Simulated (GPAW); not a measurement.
# Li K ELNES/XANES of Li2O (Fm-3m) from DFT, part 3 of 3

Aim: the dependence of the Li K near-edge features of Li2O (Fm-3m) on volume.

GPAW 26.7.0; X-ray absorption from dipole matrix elements to empty bands, plane-wave PAW PBE.

So far. Step 4 (Spectrum with FCH, Li atom 2): The hole costs E(hole) − E(ground) = 53.69 eV, and the lowest empty level of the hole cell on the spectrum's mesh lies at 6.21 eV, which puts the zero at 59.90 eV. One term is added: -3.34 eV, since the hole is spin-paired here and a spin-polarised one costs that much less in the free atom (computed apart). The photon energy is then 56.56 eV. The tabulated edge of the element is 54.7 eV.

## 7. Supercell without a hole, the energy reference

Level of this step: plane-wave PAW DFT, PBE, self-consistent field (GPAW).

The cell changes for the next run, so it gets a reference energy of its own.

The cell differs from the one that the last finished run ended in (a 5.589 → 5.757 Å, b 5.589 → 5.757 Å, c 5.589 → 5.757 Å).

File scf.py:

```python
import numpy as np
from ase import Atoms
from ase.parallel import parprint, paropen
from gpaw import GPAW, PW, FermiDirac, Mixer, MixerDif, setup_paths
from gpaw.test import gen
setup_paths.insert(0, '.')
gen('Li', name='nch1s', xcname='PBE', corehole=(1, 0, 0), write_xml=True)
from gpaw.mpi import world
world.barrier()

atoms = Atoms('O6Li12',
    cell=[[-2.35020756, -2.35020756, -4.70041511],
     [-2.35020756, -2.35020756, 4.70041511],
     [-2.35020756, 4.70041511, 2.35020756]],
    scaled_positions=[[0, 0, 0],
     [0.66666667, 0, 0.33333333],
     [0.5, 0.5, 0],
     [0.33333333, 0, 0.66666667],
     [0.16666667, 0.5, 0.33333333],
     [0.83333333, 0.5, 0.66666667],
     [0.875, 0.625, 0],
     [0.54166667, 0.625, 0.33333333],
     [0.375, 0.125, 0],
     [0.20833333, 0.625, 0.66666667],
     [0.04166667, 0.125, 0.33333333],
     [0.70833333, 0.125, 0.66666667],
     [0.625, 0.875, 0],
     [0.29166667, 0.875, 0.33333333],
     [0.125, 0.375, 0],
     [0.95833333, 0.875, 0.66666667],
     [0.79166667, 0.375, 0.33333333],
     [0.45833333, 0.375, 0.66666667]],
    pbc=True)
atoms.calc = calc = GPAW(legacy_gpaw=True, mode=PW(500), xc='PBE', setups={6: 'nch1s'},
    kpts={'size': (3, 3, 3), 'gamma': True}, occupations=FermiDirac(0.02),
    charge=0, mixer=Mixer(0.1, 5, 50), maxiter=150,
    convergence={'density': 0.0001}, txt='scf.txt')
energy = atoms.get_potential_energy() + calc.get_reference_energy()
ef = calc.get_fermi_level()
out = dict(energy=energy, fermi=ef, forces=atoms.get_forces().tolist())
parprint(f'all-electron energy {energy:.4f} eV, Fermi level {ef:.4f} eV')
ev = np.array([[calc.get_eigenvalues(k, s) for k in range(len(calc.get_ibz_k_points()))] for s in range(calc.get_number_of_spins())])
out['homo'], out['lumo'], out['counts'] = ev[ev < ef].max(), ev[ev > ef].min(), sorted(set((ev < ef).sum((0, 2)).tolist()))
out['filled'] = (ev[:, 0] < ef).sum(1).tolist()
import json
with paropen('out.json', 'w') as f:
    json.dump(out, f)
```

On the command line:

```bash
$ OMP_NUM_THREADS=1 mpirun -n 2 gpaw python scf.py
```

Numbers of over 12 decimals in the logs are rounded to 6 here.

The program printed:

```text
Input parameters:
  convergence: {density: 0.0001}
  kpts: {gamma: True,
         size: (3, 3, 3)}
  maxiter: 150
  mixer: {backend: pulay,
          beta: 0.1,
          method: separate,
          nmaxold: 5,
          weight: 50}
  mode: {ecut: 500.0,
         name: pw}
  occupations: {fixmagmom: False,
                name: fermi-dirac,
                width: 0.02}
  setups: {6: nch1s}
  xc: PBE

Initialize ...

[...]
--------------------------------
2s(1) :    -0.105634     0.996748
*s    :     0.894366
2p(0) :    -0.040062     0.995801
*p    :     0.959938
*d    :     0.000000
--------------------------------

Diagonalizing with gridspacing h=0.050

state   all-electron     PAW
-------------------------------
2s:      -0.105634    -0.105613
2p:      -0.040062    -0.039956
*d:                    0.026585
*f:                    0.060870
-------------------------------
all-electron energy -14762.6942 eV, Fermi level 2.1411 eV
[key lines of the parts left out:]
Converged after 16 iterations.
Dipole moment: (0.001451, 0.001451, 0.001156) |e|*Ang
Free energy:    -84.126570
Fermi level: 2.14113
```

Wall time 24 s (2 MPI ranks of Arm Neoverse V2, shared host); peak memory 0.29 GiB; 48 s of CPU time.

Reference energy: -14762.694 eV with the cores included.

## 8. Spectrum with FCH, Li atom 2

Shorter bonds are expected to push antibonding states and scattering resonances up, and longer ones down; the cell is scaled to test that.

Changed against the first core-hole run: volume scale from 1 to 1.06.

File xas.py:

```python
import numpy as np
from ase import Atoms
from ase.parallel import parprint, paropen
from gpaw import GPAW, PW, FermiDirac, Mixer, MixerDif, setup_paths
from gpaw.test import gen
setup_paths.insert(0, '.')
gen('Li', name='fch1s', xcname='PBE', corehole=(1, 0, 1), write_xml=True)
from gpaw.mpi import world
world.barrier()

atoms = Atoms('O6Li12',
    cell=[[-2.35020756, -2.35020756, -4.70041511],
     [-2.35020756, -2.35020756, 4.70041511],
     [-2.35020756, 4.70041511, 2.35020756]],
    scaled_positions=[[0, 0, 0],
     [0.66666667, 0, 0.33333333],
     [0.5, 0.5, 0],
     [0.33333333, 0, 0.66666667],
     [0.16666667, 0.5, 0.33333333],
     [0.83333333, 0.5, 0.66666667],
     [0.875, 0.625, 0],
     [0.54166667, 0.625, 0.33333333],
     [0.375, 0.125, 0],
     [0.20833333, 0.625, 0.66666667],
     [0.04166667, 0.125, 0.33333333],
     [0.70833333, 0.125, 0.66666667],
     [0.625, 0.875, 0],
     [0.29166667, 0.875, 0.33333333],
     [0.125, 0.375, 0],
     [0.95833333, 0.875, 0.66666667],
     [0.79166667, 0.375, 0.33333333],
     [0.45833333, 0.375, 0.66666667]],
    pbc=True)
atoms.calc = calc = GPAW(legacy_gpaw=True, mode=PW(500), xc='PBE', setups={6: 'fch1s'},
    kpts={'size': (3, 3, 3), 'gamma': True}, occupations=FermiDirac(0.02),
    charge=0, mixer=Mixer(0.1, 5, 50), maxiter=150,
    convergence={'density': 0.0001}, txt='scf.txt')
energy = atoms.get_potential_energy() + calc.get_reference_energy()
ef = calc.get_fermi_level()
out = dict(energy=energy, fermi=ef, forces=atoms.get_forces().tolist())
parprint(f'all-electron energy {energy:.4f} eV, Fermi level {ef:.4f} eV')
ev = np.array([[calc.get_eigenvalues(k, s) for k in range(len(calc.get_ibz_k_points()))] for s in range(calc.get_number_of_spins())])
out['homo'], out['lumo'], out['counts'] = ev[ev < ef].max(), ev[ev > ef].min(), sorted(set((ev < ef).sum((0, 2)).tolist()))
out['filled'] = (ev[:, 0] < ef).sum(1).tolist()

from ase.units import Ha
from gpaw.xas import dipole_matrix_elements
nb = int(calc.get_number_of_electrons() / 2) + 96
top, nb = nb, nb + 8 + nb // 12
nscf = calc.fixed_density(kpts={'size': (4, 4, 4), 'gamma': True}, nbands=nb,
    convergence={'bands': top, 'eigenstates': 1e-5}, maxiter=60, txt='nscf.txt')
cell = atoms.cell.array
ops = [cell.T @ U.T @ np.linalg.inv(cell.T) for U in nscf.wfs.kd.symmetry.op_scc]
filled = [24]  # bands filled in the ground state, by spin
E = np.arange(-6, 34, 0.1)
fwhm = np.interp(E, [4, 25], [0.9, 3.5])
Y, X, zero, highest = 0, 0, 1e9, 1e9
for spin in range(nscf.get_number_of_spins()):
    wfs = nscf.wfs
    A = dipole_matrix_elements(wfs.setups[6])
    eps = np.zeros((wfs.kd.nibzkpts, nb))
    d = np.zeros((3, A.shape[1], wfs.kd.nibzkpts, nb), complex)
    for kpt in wfs.kpt_u:
        if kpt.s == spin and 6 in kpt.P_ani:
            eps[kpt.k] = kpt.eps_n * Ha
            d[:, :, kpt.k] = (kpt.weight * wfs.nspins / 2) ** 0.5 * np.inner(A, kpt.P_ani[6])
    world.sum(eps)
    world.sum(d)
    T = np.einsum('amkn,bmkn->abkn', d, d.conj()).real
    T = sum(np.einsum('ai,ijkn,bj->abkn', R, T, R) for R in ops) / len(ops)
    empty = np.ones_like(eps, bool) & (np.arange(nb) >= filled[spin])
    zero, highest = min(zero, eps[empty].min()), min(highest, eps[:, top - 1].min())
    lines = [(eps, T, empty)] if spin == 0 else lines + [(eps, T, empty)]
for eps, T, empty in lines:
    f = np.einsum('aakn->akn', T).reshape(3, -1)
    x = eps.ravel() - zero
    w = np.interp(x, E, fwhm) / 2.35482
    g = np.exp(-0.5 * ((E[:, None] - x) / w) ** 2) / (w * (2 * np.pi) ** 0.5)
    Y = Y + (f * empty.ravel()) @ g.T
    X = X + (f * ~empty.ravel()) @ g.T
out.update(E=E.round(2).tolist(), xas=Y.tolist(), xes=X.tolist(), zero=zero, valid=highest - zero, nk=len(eps), nb=nb)
for i in range(0, len(E), 10):
    parprint(f'{E[i]:7.2f}', *(f'{v:10.3e}' for v in Y[:, i]))
import json
with paropen('out.json', 'w') as f:
    json.dump(out, f)
```

On the command line:

```bash
$ OMP_NUM_THREADS=1 mpirun -n 2 gpaw python xas.py
```

The program printed:

```text
Input parameters:
  convergence: {density: 0.0001}
  kpts: {gamma: True,
         size: (3, 3, 3)}
  maxiter: 150
  mixer: {backend: pulay,
          beta: 0.1,
          method: separate,
          nmaxold: 5,
          weight: 50}
  mode: {ecut: 500.0,
         name: pw}
  occupations: {fixmagmom: False,
                name: fermi-dirac,
                width: 0.02}
  setups: {6: fch1s}
  xc: PBE

Initialize ...

[...]
*p    :     0.628363
*d    :     0.000000
--------------------------------

Diagonalizing with gridspacing h=0.050

state   all-electron     PAW
-------------------------------
2s:      -0.455748    -0.455768
2p:      -0.371637    -0.371747
*d:                   -0.094387
*f:                   -0.020949
-------------------------------
all-electron energy -14708.4708 eV, Fermi level 2.4401 eV
[...]
32.00  8.390e-04  8.390e-04  8.312e-04
  33.00  8.614e-04  8.614e-04  8.460e-04
[key lines of the parts left out:]
Converged after 14 iterations.
Dipole moment: (-0.534977, -0.534962, -0.937852) |e|*Ang
Free energy:    -98.309982
Fermi level: 2.44014
```

Elapsed: 3.4 min, on 2 MPI ranks; peak memory 0.54 GiB; 6.8 min of CPU time.

| E (eV) | first run | this run |
| --- | --- | --- |
| -2.0 | 0.00 | 0.00 |
| -1.0 | 0.00 | 0.00 |
| 0.0 | 0.16 | 0.15 |
| 1.0 | 1.20 | 1.33 |
| 2.0 | 2.08 | 2.13 |
| 3.0 | 0.58 | 0.55 |
| 4.0 | 0.61 | 1.01 |
| 5.0 | 3.42 | 3.30 |
| 6.0 | 2.22 | 1.78 |
| 7.0 | 1.11 | 1.09 |
| 8.0 | 0.58 | 0.49 |
| 9.0 | 0.36 | 0.30 |
| 10.0 | 0.31 | 0.35 |
| 11.0 | 0.49 | 0.63 |
| 12.0 | 0.78 | 0.86 |
| 13.0 | 0.83 | 0.78 |
| 14.0 | 0.69 | 0.66 |
| 15.0 | 0.65 | 0.75 |
| 16.0 | 0.83 | 0.98 |
| 17.0 | 1.02 | 1.02 |
| 18.0 | 0.97 | 0.86 |
| 19.0 | 0.79 | 0.67 |
| 20.0 | 0.61 | 0.50 |
| 21.0 | 0.46 | 0.37 |
| 22.0 | 0.34 | 0.29 |
| 23.0 | 0.28 | 0.27 |
| 24.0 | 0.26 | 0.27 |
| 25.0 | 0.27 | 0.27 |
| 26.0 | 0.27 | 0.24 |
| 27.0 | 0.24 | 0.22 |
| 28.0 | 0.22 | 0.23 |
| 29.0 | 0.22 | 0.24 |
| 30.0 | 0.23 | 0.26 |

Against the first run the r.m.s. difference is 15 %. A shift of -0.2 eV leaves 9 %. The highest intensity below 16 eV goes from 5.2 eV (3.53) to 5.0 eV (3.30).

The photon energy of the zero moves by +0.00 eV.

## 9. Reference energy of the supercell

The cell changes for the next run, so it gets a reference energy of its own.

The cell differs from the one that the last finished run ended in (a 5.757 → 5.811 Å, b 5.757 → 5.811 Å, c 5.757 → 5.811 Å).

Edit scf.py of step 7 so:

```diff
@@ -11,5 +11,5 @@
 atoms = Atoms('O6Li12',
-    cell=[[-2.35020756, -2.35020756, -4.70041511],
-     [-2.35020756, -2.35020756, 4.70041511],
-     [-2.35020756, 4.70041511, 2.35020756]],
+    cell=[[-2.37217339, -2.37217339, -4.74434677],
+     [-2.37217339, -2.37217339, 4.74434677],
+     [-2.37217339, 4.74434677, 2.37217339]],
     scaled_positions=[[0, 0, 0],
```

On the command line:

```bash
$ OMP_NUM_THREADS=1 mpirun -n 2 gpaw python scf.py
```

The program printed:

```text
Input parameters:
  convergence: {density: 0.0001}
  kpts: {gamma: True,
         size: (3, 3, 3)}
  maxiter: 150
  mixer: {backend: pulay,
          beta: 0.1,
          method: separate,
          nmaxold: 5,
          weight: 50}
  mode: {ecut: 500.0,
         name: pw}
  occupations: {fixmagmom: False,
                name: fermi-dirac,
                width: 0.02}
  setups: {6: nch1s}
  xc: PBE

Initialize ...

[...]
--------------------------------
2s(1) :    -0.105634     0.996748
*s    :     0.894366
2p(0) :    -0.040062     0.995801
*p    :     0.959938
*d    :     0.000000
--------------------------------

Diagonalizing with gridspacing h=0.050

state   all-electron     PAW
-------------------------------
2s:      -0.105634    -0.105613
2p:      -0.040062    -0.039956
*d:                    0.026585
*f:                    0.060870
-------------------------------
all-electron energy -14762.6023 eV, Fermi level 1.9297 eV
[key lines of the parts left out:]
Converged after 15 iterations.
Dipole moment: (0.001343, 0.001344, 0.001123) |e|*Ang
Free energy:    -84.034659
Fermi level: 1.92971
```

It took 23 s on 2 MPI ranks; peak memory 0.28 GiB; 46 s of CPU time.

Reference energy: -14762.602 eV with the cores included.

## 10. Spectrum with FCH, Li atom 2

Shorter bonds are expected to push antibonding states and scattering resonances up, and longer ones down; the cell is scaled to test that.

Changed against the first core-hole run: volume scale from 1 to 1.09.

Edit xas.py of step 8 so:

```diff
@@ -11,5 +11,5 @@
 atoms = Atoms('O6Li12',
-    cell=[[-2.35020756, -2.35020756, -4.70041511],
-     [-2.35020756, -2.35020756, 4.70041511],
-     [-2.35020756, 4.70041511, 2.35020756]],
+    cell=[[-2.37217339, -2.37217339, -4.74434677],
+     [-2.37217339, -2.37217339, 4.74434677],
+     [-2.37217339, 4.74434677, 2.37217339]],
     scaled_positions=[[0, 0, 0],
@@ -47,3 +47,3 @@
 from gpaw.xas import dipole_matrix_elements
-nb = int(calc.get_number_of_electrons() / 2) + 96
+nb = int(calc.get_number_of_electrons() / 2) + 98
 top, nb = nb, nb + 8 + nb // 12
```

On the command line:

```bash
$ OMP_NUM_THREADS=1 mpirun -n 2 gpaw python xas.py
```

The program printed:

```text
Input parameters:
  convergence: {density: 0.0001}
  kpts: {gamma: True,
         size: (3, 3, 3)}
  maxiter: 150
  mixer: {backend: pulay,
          beta: 0.1,
          method: separate,
          nmaxold: 5,
          weight: 50}
  mode: {ecut: 500.0,
         name: pw}
  occupations: {fixmagmom: False,
                name: fermi-dirac,
                width: 0.02}
  setups: {6: fch1s}
  xc: PBE

Initialize ...

[...]
*p    :     0.628363
*d    :     0.000000
--------------------------------

Diagonalizing with gridspacing h=0.050

state   all-electron     PAW
-------------------------------
2s:      -0.455748    -0.455768
2p:      -0.371637    -0.371747
*d:                   -0.094387
*f:                   -0.020949
-------------------------------
all-electron energy -14708.1303 eV, Fermi level 2.2220 eV
[...]
32.00  8.781e-04  8.781e-04  8.649e-04
  33.00  9.091e-04  9.092e-04  8.937e-04
[key lines of the parts left out:]
Converged after 17 iterations.
Dipole moment: (-0.537455, -0.537437, -0.945183) |e|*Ang
Free energy:    -97.969514
Fermi level: 2.22200
```

It took 3.3 min on 2 MPI ranks; peak memory 0.54 GiB; 6.6 min of CPU time.

| E (eV) | first run | this run |
| --- | --- | --- |
| -2.0 | 0.00 | 0.00 |
| -1.0 | 0.00 | 0.00 |
| 0.0 | 0.16 | 0.11 |
| 1.0 | 1.20 | 1.27 |
| 2.0 | 2.08 | 2.26 |
| 3.0 | 0.58 | 0.57 |
| 4.0 | 0.61 | 1.04 |
| 5.0 | 3.42 | 3.19 |
| 6.0 | 2.22 | 1.76 |
| 7.0 | 1.11 | 1.11 |
| 8.0 | 0.58 | 0.48 |
| 9.0 | 0.36 | 0.29 |
| 10.0 | 0.31 | 0.37 |
| 11.0 | 0.49 | 0.67 |
| 12.0 | 0.78 | 0.88 |
| 13.0 | 0.83 | 0.77 |
| 14.0 | 0.69 | 0.67 |
| 15.0 | 0.65 | 0.80 |
| 16.0 | 0.83 | 1.02 |
| 17.0 | 1.02 | 1.00 |
| 18.0 | 0.97 | 0.82 |
| 19.0 | 0.79 | 0.63 |
| 20.0 | 0.61 | 0.46 |
| 21.0 | 0.46 | 0.35 |
| 22.0 | 0.34 | 0.28 |
| 23.0 | 0.28 | 0.27 |
| 24.0 | 0.26 | 0.28 |
| 25.0 | 0.27 | 0.26 |
| 26.0 | 0.27 | 0.24 |
| 27.0 | 0.24 | 0.23 |
| 28.0 | 0.22 | 0.24 |
| 29.0 | 0.22 | 0.26 |
| 30.0 | 0.23 | 0.27 |

The scaled spectrum changes by 16 % r.m.s. The highest intensity below 16 eV goes from 5.2 eV (3.53) to 5.0 eV (3.19).

The photon energy of the zero moves by -0.08 eV.

## 11. The volumes side by side

| volume | nearest distance (Å) | shift of the zero (eV) | maximum 1 (eV above own zero) | maximum 2 (eV above own zero) | maximum 3 (eV above own zero) | maximum 4 (eV above own zero) |
| --- | --- | --- | --- | --- | --- | --- |
| 0.97 | 1.976 | -0.05 | 1.9 | 5.4 | 12.9 | 17.6 |
| 1 | 1.996 | +0.00 | 1.8 | 5.2 | 12.6 | 17.2 |
| 1.06 | 2.035 | +0.00 | 1.8 | 5.0 | 12.2 | 16.6 |
| 1.09 | 2.054 | -0.08 | 1.8 | 5.0 | 12.1 | 16.4 |

The curves, each shifted by its zero's change so that they share one photon-energy axis, counted from the zero at V × 1:

| E (eV) | V × 0.97 | V × 1 | V × 1.06 | V × 1.09 |
| --- | --- | --- | --- | --- |
| -2.0 | 0.00 | 0.00 | 0.00 | 0.00 |
| -1.0 | 0.00 | 0.00 | 0.00 | 0.00 |
| 0.0 | 0.17 | 0.16 | 0.15 | 0.15 |
| 1.0 | 1.14 | 1.20 | 1.33 | 1.39 |
| 2.0 | 2.05 | 2.08 | 2.13 | 2.14 |
| 3.0 | 0.60 | 0.58 | 0.55 | 0.54 |
| 4.0 | 0.48 | 0.61 | 1.01 | 1.25 |
| 5.0 | 3.32 | 3.42 | 3.30 | 3.17 |
| 6.0 | 2.54 | 2.22 | 1.78 | 1.65 |
| 7.0 | 1.12 | 1.11 | 1.09 | 1.06 |
| 8.0 | 0.63 | 0.58 | 0.49 | 0.46 |
| 9.0 | 0.39 | 0.36 | 0.30 | 0.28 |
| 10.0 | 0.31 | 0.31 | 0.35 | 0.39 |
| 11.0 | 0.43 | 0.49 | 0.63 | 0.70 |
| 12.0 | 0.71 | 0.78 | 0.86 | 0.88 |
| 13.0 | 0.84 | 0.83 | 0.78 | 0.76 |
| 14.0 | 0.73 | 0.69 | 0.66 | 0.67 |
| 15.0 | 0.63 | 0.65 | 0.75 | 0.82 |
| 16.0 | 0.75 | 0.83 | 0.98 | 1.03 |
| 17.0 | 0.98 | 1.02 | 1.02 | 0.99 |
| 18.0 | 1.01 | 0.97 | 0.86 | 0.81 |
| 19.0 | 0.86 | 0.79 | 0.67 | 0.62 |
| 20.0 | 0.68 | 0.61 | 0.50 | 0.45 |
| 21.0 | 0.51 | 0.46 | 0.37 | 0.34 |
| 22.0 | 0.38 | 0.34 | 0.29 | 0.28 |
| 23.0 | 0.30 | 0.28 | 0.27 | 0.27 |
| 24.0 | 0.26 | 0.26 | 0.27 | 0.28 |
| 25.0 | 0.26 | 0.27 | 0.27 | 0.26 |
| 26.0 | 0.27 | 0.27 | 0.24 | 0.23 |
| 27.0 | 0.26 | 0.24 | 0.22 | 0.23 |
| 28.0 | 0.23 | 0.22 | 0.23 | 0.24 |
| 29.0 | 0.21 | 0.22 | 0.24 | 0.26 |
| 30.0 | 0.21 | 0.23 | 0.26 | 0.27 |

## 12. What came out

* absorber and edge: Li K, atom 2 of the ground-state input (counted from 1)
* surroundings: 4 O at 2.00 Å (tetrahedral, site symmetry -43m)
* highest intensity below 16 eV: 5.2 eV above the zero, height 3.53
* photon energy of the zero, with the added terms: 56.6 eV (raw 59.9 eV; uncertain by a few eV)

In words: From V × 0.97 to V × 1.09 the nearest distance grows by 0.078 Å and the zero moves by -0.03 eV. Above their own zero, the maxima move from 1.9 to 1.8 eV, from 5.4 to 5.0 eV, from 12.9 to 12.1 eV and from 17.6 to 16.4 eV. The one highest in energy moves most, in the direction that the rule ΔE·R² ≈ constant for scattering resonances gives. The Li K edge of atom 2, with 4 O at 2.00 Å (tetrahedral, site symmetry -43m), has its highest intensity of the first 16 eV at 5.2 eV above the zero, near 62 eV in photon energy (uncertain by a few eV), 3.5 times the mean level of the first 20 eV (Gaussian full width 0.9 eV up to 4 eV, rising linearly to 3.5 eV at 25 eV). The holes are only 5.6 Å apart, so the shape is probably not converged with cell size; no larger cell was run here. The mesh is coarse (0.34 Å⁻¹ between points), so small maxima may be mesh ripples. The structure is a published determination, not relaxed.

[Banner, clock and machine lines of the logs are left out without a mark of their own.]

[Logs are printed without paths, hosts, clocks, repeated set-up lines and the standing remarks that a program may print on its own settings, such as how far it seeks lower states.]

[Hosts, paths, dates, database ids (printed as entryN), source tags and the programs' standing remarks are cut or masked in the printed files.]

[Lists of maxima count a maximum above −3 eV only where it reaches 4 % of the highest in the window and stands out from its surroundings by 2 % of it (1.5 % where it reaches 55 %); shoulders and weaker maxima are passed over, and of the rest the first, up to two pre-edge ones and the few strongest are named.]
